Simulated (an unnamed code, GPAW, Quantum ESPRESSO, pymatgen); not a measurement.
**FeSe2 (Ferroselite): relaxed cells against the measured structure**

The experiment: a structure determination of FeSe2 (Ferroselite) (doi:10.3390/cryst8070289, 2018; from the Crystallography Open Database) gives coordinates of symmetry Pnnm and, in the standard setting, a = 4.8040 Å, b = 5.7810 Å, c = 3.5817 Å; the temperature isn't stated. Of 2 other database entries left by a screen for date, conditions and known doubts (one for each paper, copies merged, outliers from papers on other subjects dropped), 2 agree within 0.3 % on the edges; their volumes differ by 0.0 to +0.2 %. The paper may order the axes otherwise. The calculations give a static lattice, without the thermal and zero-point expansion that the measured cell holds, so a cell somewhat smaller than measured can be the better one. How near does each level of theory come, and at what cost?

Main program and level: unnamed code; plane-wave DFT, scalar-relativistic, without spin-orbit coupling; levels PBEsol, LDA, PBEsol+U, r2SCAN, r2SCAN+rVV10 and PBEsol-D3(BJ), program as each step says.

Report form: the programs' logs are mostly left out.

## (1) The starting structure

The structure is orthorhombic, space group Pnnm (No. 58). The conventional cell has a = 4.804 Å, b = 5.781 Å, c = 3.582 Å, α = 90.00°, β = 90.00°, γ = 90.00°. Nearest to Fe lie 6 Se at 2.37 to 2.38 Å. Nearest to Se lie 3 Fe at 2.37 to 2.38 Å and 1 Se at 2.55 Å. Farther neighbours and most contacts between anions are not listed.

## (2) PBEsol, the base run

The work starts with PBEsol at the base settings of this series. The cutoff is 420 eV.

The input, input.yaml:

```yaml
crystal:
  lattice:
    - [4.804, 0.0, 0.0]
    - [0.0, 5.781, 0.0]
    - [0.0, 0.0, 3.5817]
  atoms:
    - { symbol: Fe, position: [0.0, 0.0, 0.0], spin: 3.0 }
    - { symbol: Fe, position: [0.5, 0.5, 0.5], spin: 3.0 }
    - { symbol: Se, position: [0.2135, 0.3692, 0.0] }
    - { symbol: Se, position: [0.7865, 0.6308, 0.0] }
    - { symbol: Se, position: [0.7135, 0.1308, 0.5] }
    - { symbol: Se, position: [0.2865, 0.8692, 0.5] }
magnetization:
  spin_polarized: true
kpoints:
  mp_grid: { grid: [6, 5, 8] }
scf:
  occupations: { method: fermi_dirac, width: 0.05 }
hamiltonian:
  xc: pbesol
  pseudopotentials: { kind: paw, paw: { folder: soft_1 }, xc_functional: pbe }
relax:
  f_tol: 0.01
  max_steps: 60
  cell: { stress_tol: 0.02 }
output:
  forces: true
  stress: true
  write_density: true
  write_potential: true
  elf: true
  volumetric_format: npy
```

Launch:

```
$ dft run input.yaml --threads 4 --pin off --max-ram 10240MiB --backend cpu --events-out ev --progress --plain --runs-dir out
```

Run time: 27 s. Hardware: 4 threads of AMD EPYC 9R45 (Zen 5), shared host; peak memory 0.92 GiB.

The PAW files were generated with PBE; the program regenerates their frozen core and local potential for this functional.

The steps of the relaxation:

| step | energy less that of the first step (eV) | largest force component (eV/Å) | pressure (GPa) | volume (Å³) |
| --- | --- | --- | --- | --- |
| 1 | 0.0000 | 0.3269 | -5.58 | 99.47 |
| 2 | -0.0940 | 0.0781 | -0.93 | 95.87 |
| 3 | -0.0983 | 0.0252 | 0.30 | 95.04 |
| 4 | -0.0989 | 0.0078 | 0.05 | 95.24 |
| 5 | -0.0990 | 0.0023 | -0.01 | 95.27 |
| 6 | -0.0990 | 0.0003 | 0.00 | 95.26 |
| 7* | -0.0973 | 0.0004 | 0.00 | 95.26 |

Relaxation steps marked * repeat the geometry before them on a plane-wave basis chosen anew for their cell, so energy and pressure can jump there.

The run keeps the 8 symmetry operations that it works with, so distortions that break them were not tested.

| conventional cell, symmetrised | before | after | change |
| --- | --- | --- | --- |
| a (Å) | 4.804 | 4.722 | -1.7 % |
| b (Å) | 5.781 | 5.689 | -1.6 % |
| c (Å) | 3.582 | 3.546 | -1.0 % |
| volume (Å³/atom) | 16.58 | 15.88 | -4.2 % |

The atoms that moved most (Å, as changes of fractional coordinates times the final cell):

| atom | dx | dy | dz | length |
| --- | --- | --- | --- | --- |
| Se4 | -0.025 | 0.014 | 0.000 | 0.029 |
| Se3 | 0.025 | -0.014 | 0.000 | 0.029 |
| Se5 | 0.025 | 0.014 | 0.000 | 0.029 |
| Se6 | -0.025 | -0.014 | 0.000 | 0.029 |

The relaxed structure:

```xyz
6
Lattice="4.7218 0.0000 0.0000 0.0000 5.6889 0.0000 0.0000 0.0000 3.5464" Properties=species:S:1:pos:R:3 pbc="T T T"
Fe    0.0000    0.0000    0.0000
Fe    2.3609    2.8445    1.7732
Se    1.0333    2.0860    0.0000
Se    3.6885    3.6029    0.0000
Se    3.3942    0.7584    1.7732
Se    1.3276    4.9305    1.7732
```

Conventional cell: a = 4.7218 Å (-1.71 %), b = 5.6889 Å (-1.59 %), c = 3.5464 Å (-0.99 %); volume 15.877 Å³ an atom; the starting moments died out.

PBEsol: volume error -4.2 %.

Valence density in the ab plane at fractional z = 0.000, with atoms of Fe and Se within 0.2 Å of it. It is the smooth field of the valence electrons, not physical close to the nuclei.

Ten steps, logarithmic in the rise over the least value, from '_' (0 e/Å³) to '@' (46 e/Å³), each cell a mean:
```
%%**--________________..==##
==--..________________..::==
....________________........
..________________..::::::..
..______________..--**##==::
..______________..==@@@@##::
..______________..--##%%++::
......::....____....----::..
..::++**==::..______........
..==%%@@##::..______________
..--##@@**::..______________
..::--==--..________________
....::....__________________
--::....________________..::
**++::________________..--**
%%##--..______________..++%%
```
Columns run along a (4.7 Å), rows up along b (5.7 Å). Atoms in or near the plane, at fractional coordinates: Fe at (0.00, 0.00), Se at (0.22, 0.37), Se at (0.78, 0.63).

Electrostatic potential energy in the ab plane at fractional z = 0.000, with atoms of Fe and Se within 0.2 Å of it. With pseudopotentials it is smooth inside the atoms' cores, unlike the true potential.

Ten even steps from '0' (-35 eV) to '9' (19 eV), each cell a mean:
```
00489999999720
24799999999852
78999999988777
89999999865567
89999999757866
89999998669985
88888998758965
87656899865557
75676689987788
65998579999998
75897579999999
86565689999999
87767899999998
45789999999975
01589999999830
00389999999610
```
Columns run along a (4.7 Å; values clipped at the 3rd and 97th percentile), rows up along b (5.7 Å). Atoms in or near the plane, at fractional coordinates: Fe at (0.00, 0.00), Se at (0.22, 0.37), Se at (0.78, 0.63).

## (3) LDA

LDA binds too strongly as a rule, so it should give a small cell.

input.yaml, as its differences from that of step 2:

```diff
@@ -19,3 +19,3 @@
 hamiltonian:
-  xc: pbesol
+  xc: lda
   pseudopotentials: { kind: paw, paw: { folder: soft_1 }, xc_functional: pbe }
@@ -28,5 +28 @@
   stress: true
-  write_density: true
-  write_potential: true
-  elf: true
-  volumetric_format: npy
```

Wall time 26 s (4 threads); peak memory 0.89 GiB.

Conventional cell: a = 4.6850 Å (-2.48 %), b = 5.6439 Å (-2.37 %), c = 3.5171 Å (-1.80 %); volume 15.500 Å³ an atom; the starting moments died out.

LDA: volume error -6.5 %, against -4.2 % for PBEsol; the edges move by 0.82 % at most.

## (4) PBEsol+U (Fe 4 eV)

A Hubbard U on the d shell shifts its levels and weakens its share in the bonds.

input.yaml, as its differences from that of step 3:

```diff
@@ -19,4 +19,7 @@
 hamiltonian:
-  xc: lda
+  xc: pbesol
   pseudopotentials: { kind: paw, paw: { folder: soft_1 }, xc_functional: pbe }
+  hubbard:
+    sites: [{ species: Fe, l: d, u_eff: 4.0 }]
+    projectors: ortho-atomic
 relax:
```

Wall time 67 s (4 threads); peak memory 3.3 GiB; 4.2 min of CPU time.

Conventional cell: a = 5.0073 Å (+4.23 %), b = 5.9237 Å (+2.47 %), c = 3.7275 Å (+4.07 %); volume 18.427 Å³ an atom; total moment 4.00 μB a primitive cell.

PBEsol+U (Fe 4 eV): volume error +11.2 %, against -4.2 % for PBEsol; the edges move by 6.05 % at most. The moment changes too, from 0.00 to 4.00 μB, and moment and volume are coupled.

## (5) r2SCAN

The meta-GGA r2SCAN adds the kinetic-energy density and is more flexible than a GGA; it wants a higher cutoff. The cutoff is 500 eV.

input.yaml, as its differences from that of step 4:

```diff
@@ -19,7 +19,4 @@
 hamiltonian:
-  xc: pbesol
-  pseudopotentials: { kind: paw, paw: { folder: soft_1 }, xc_functional: pbe }
-  hubbard:
-    sites: [{ species: Fe, l: d, u_eff: 4.0 }]
-    projectors: ortho-atomic
+  xc: r2scan
+  pseudopotentials: { kind: paw, paw: { folder: soft_1 } }
 relax:
```

Wall time 58 s (4 threads); peak memory 1.2 GiB; 3.6 min of CPU time.

The PAW files were generated with PBE; the program regenerates their frozen core for this functional.

Conventional cell: a = 4.7823 Å (-0.45 %), b = 5.7589 Å (-0.38 %), c = 3.5831 Å (+0.04 %); volume 16.447 Å³ an atom; the starting moments died out.

r2SCAN: volume error -0.8 %, against -4.2 % for PBEsol; the edges move by 1.28 % at most.

## (6) PBEsol (QE, GBRV)

Another program, Quantum ESPRESSO, with other potentials tests how much of the PBEsol result belongs to the implementation.

The input, pw.in:

```
&control
  calculation = 'vc-relax'
  pseudo_dir = './'
  outdir = './tmp'
  disk_io = 'none'
  tstress = .true.
  tprnfor = .true.
  forc_conv_thr = 3.89e-04
  etot_conv_thr = 1.0e-4
  nstep = 60
/
&system
  ibrav = 0
  nat = 6
  ntyp = 2
  ecutwfc = 40
  ecutrho = 240
  occupations = 'smearing'
  smearing = 'fd'
  degauss = 0.00367
  nspin = 2
  starting_magnetization(1) = 0.60
/
&electrons
  conv_thr = 3.0e-08
  mixing_beta = 0.4
  electron_maxstep = 120
/
&ions
/
&cell
  press_conv_thr = 0.15
/
ATOMIC_SPECIES
  Fe 55.845 fe_pbesol_v1.5.uspp.F.UPF
  Se 78.971 se_pbesol_v1.uspp.F.UPF
CELL_PARAMETERS angstrom
  4.80400000 0.00000000 0.00000000
  0.00000000 5.78100000 0.00000000
  0.00000000 0.00000000 3.58170000
ATOMIC_POSITIONS crystal
  Fe 0.00000000 0.00000000 0.00000000
  Fe 0.50000000 0.50000000 0.50000000
  Se 0.21350000 0.36920000 0.00000000
  Se 0.78650000 0.63080000 0.00000000
  Se 0.71350000 0.13080000 0.50000000
  Se 0.28650000 0.86920000 0.50000000
K_POINTS automatic
  6 5 8 0 0 0
```

Launch:

```
$ OMP_NUM_THREADS=1 mpirun -n 4 pw.x -nk 4 -in pw.in > pw.x.log
```

Conventional cell: a = 4.7199 Å (-1.75 %), b = 5.6866 Å (-1.63 %), c = 3.5449 Å (-1.03 %); volume 15.858 Å³ an atom; the starting moments died out.

PBEsol (QE, GBRV): volume error -4.3 %, against -4.2 % for PBEsol; the edges move by 0.04 % at most.

## (7) r2SCAN+rVV10

A dispersion term is added to r2SCAN, to see how much it pulls the cell in. rVV10 is a nonlocal functional of the density, not a sum over atom pairs. The cutoff is 500 eV.

input.yaml, as its differences from that of step 5:

```diff
@@ -21,2 +21,3 @@
   pseudopotentials: { kind: paw, paw: { folder: soft_1 } }
+  dispersion: rvv10
 relax:
```

Launch:

```
$ dft run input.yaml --threads 4 --pin off --max-ram 10240MiB --backend cpu --events-out ev --progress --plain --runs-dir out
```

It took 74 s on 4 threads; peak memory 1.3 GiB; 4.6 min of CPU time.

Conventional cell: a = 4.7647 Å (-0.82 %), b = 5.7392 Å (-0.72 %), c = 3.5686 Å (-0.37 %); volume 16.264 Å³ an atom; the starting moments died out.

r2SCAN+rVV10: volume error -1.9 %, against -0.8 % for r2SCAN; the edges move by 0.41 % at most.

## (8) PBEsol-D3(BJ)

Semilocal functionals miss long-range dispersion, so an attractive term is added, which should shrink the cell.

input.yaml, as its differences from that of step 7:

```diff
@@ -19,5 +19,5 @@
 hamiltonian:
-  xc: r2scan
-  pseudopotentials: { kind: paw, paw: { folder: soft_1 } }
-  dispersion: rvv10
+  xc: pbesol
+  pseudopotentials: { kind: paw, paw: { folder: soft_1 }, xc_functional: pbe }
+  dispersion: d3bj
 relax:
```

Wall time 28 s (4 threads); peak memory 0.9 GiB.

Conventional cell: a = 4.6725 Å (-2.74 %), b = 5.6388 Å (-2.46 %), c = 3.5137 Å (-1.90 %); volume 15.429 Å³ an atom; the starting moments died out.

PBEsol-D3(BJ): volume error -6.9 %, against -4.2 % for PBEsol; the edges move by 1.04 % at most.

## (9) All runs together

| run | Δa (%) | Δb (%) | Δc (%) | ΔV (%) | largest atom shift from the start (Å) | wall time |
| --- | --- | --- | --- | --- | --- | --- |
| PBEsol | -1.71 | -1.59 | -0.99 | -4.2 | 0.029 | 27 s |
| LDA | -2.48 | -2.37 | -1.80 | -6.5 | 0.032 | 26 s |
| PBEsol+U (Fe 4 eV) | +4.23 | +2.47 | +4.07 | +11.2 | 0.104 | 67 s |
| r2SCAN | -0.45 | -0.38 | +0.04 | -0.8 | 0.003 | 58 s |
| PBEsol (QE, GBRV) | -1.75 | -1.63 | -1.03 | -4.3 | 0.029 | – |
| r2SCAN+rVV10 | -0.82 | -0.72 | -0.37 | -1.9 | 0.002 | 74 s |
| PBEsol-D3(BJ) | -2.74 | -2.46 | -1.90 | -6.9 | 0.026 | 28 s |

Shifts are changes of fractional coordinates times the final cell. The unnamed code times are on 4 threads of AMD EPYC 9R45 (Zen 5), shared host.

## (10) Results

```json
{"measured volume": "16.578 Å³ an atom", "range over the levels shown, base settings": "-6.9 to +11.2 %", "a, r2SCAN": "4.7823 Å (measured 4.8040 Å)", "b, r2SCAN": "5.7589 Å (measured 5.7810 Å)", "c, r2SCAN": "3.5831 Å (measured 3.5817 Å)"}
```

What this shows: Among the levels shown here at base settings, second runs of a level in another program or with other potentials apart, nearest the measured volume is r2SCAN (-0.8 %) and furthest PBEsol+U (Fe 4 eV) (+11.2 %). Thermal and zero-point motion add to the measured volume, from a few tenths of a percent in stiff or open networks to a few percent in soft salts, soft metals and crystals of the lightest elements, and a static lattice lacks it, so the fair target lies somewhat below the measured value, by an amount that wasn't calculated. The other entries differ from the reference by up to 0.2 % in volume. The order among levels that lie close together is therefore not settled, and convergence was looked at for the base level at most. PBEsol adds 2.3 points of volume to LDA, and both lie below the measurement. Dispersion changes the volume by -1.1 points in r2SCAN+rVV10 and -2.7 points in PBEsol-D3(BJ). PBEsol (QE, GBRV) lands -0.1 points from the PBEsol run in the unnamed code; its own cutoff and mesh weren't tested. The U moves the volume by +15.4 points, the total moment from 0.00 to 4.00 μB and the absolute one from 0.00 to 5.68 μB; what a given U does depends on the projectors. All magnetic runs start ferromagnetic and no other order was tried. Where the real compound is an antiferromagnet or a paramagnet, as most 3d oxides, halides and chalcogenides are, the errors mix the functional with the wrong order and are no fair test of it. The runs end metallic in PBEsol+U (Fe 4 eV) and with a gap in PBEsol, LDA, r2SCAN, r2SCAN+rVV10 and PBEsol-D3(BJ), so part of the spread is a change of electronic state. Among the unnamed-code levels shown, wall times run from 26 s (LDA) to 74 s (r2SCAN+rVV10); they depend on the number of relaxation steps and on a shared host as well as on the functional. The series held 19 more runs that this account leaves out, of which 6 used unsound settings on purpose and 2 others didn't finish. A further level at base settings is among them, so «nearest», «furthest» and the ranges hold for the levels shown alone.

[Logs are printed without paths, hosts, clocks, repeated set-up lines and the standing remarks that a program may print on its own settings, such as how far it seeks lower states.]

[Hosts, paths, dates, database ids (printed as entryN), source tags and the programs' standing remarks are cut or masked in the printed files.]

[Quantum ESPRESSO's closing line is left out.]

[This study's Quantum ESPRESSO runs used version 7.5.]
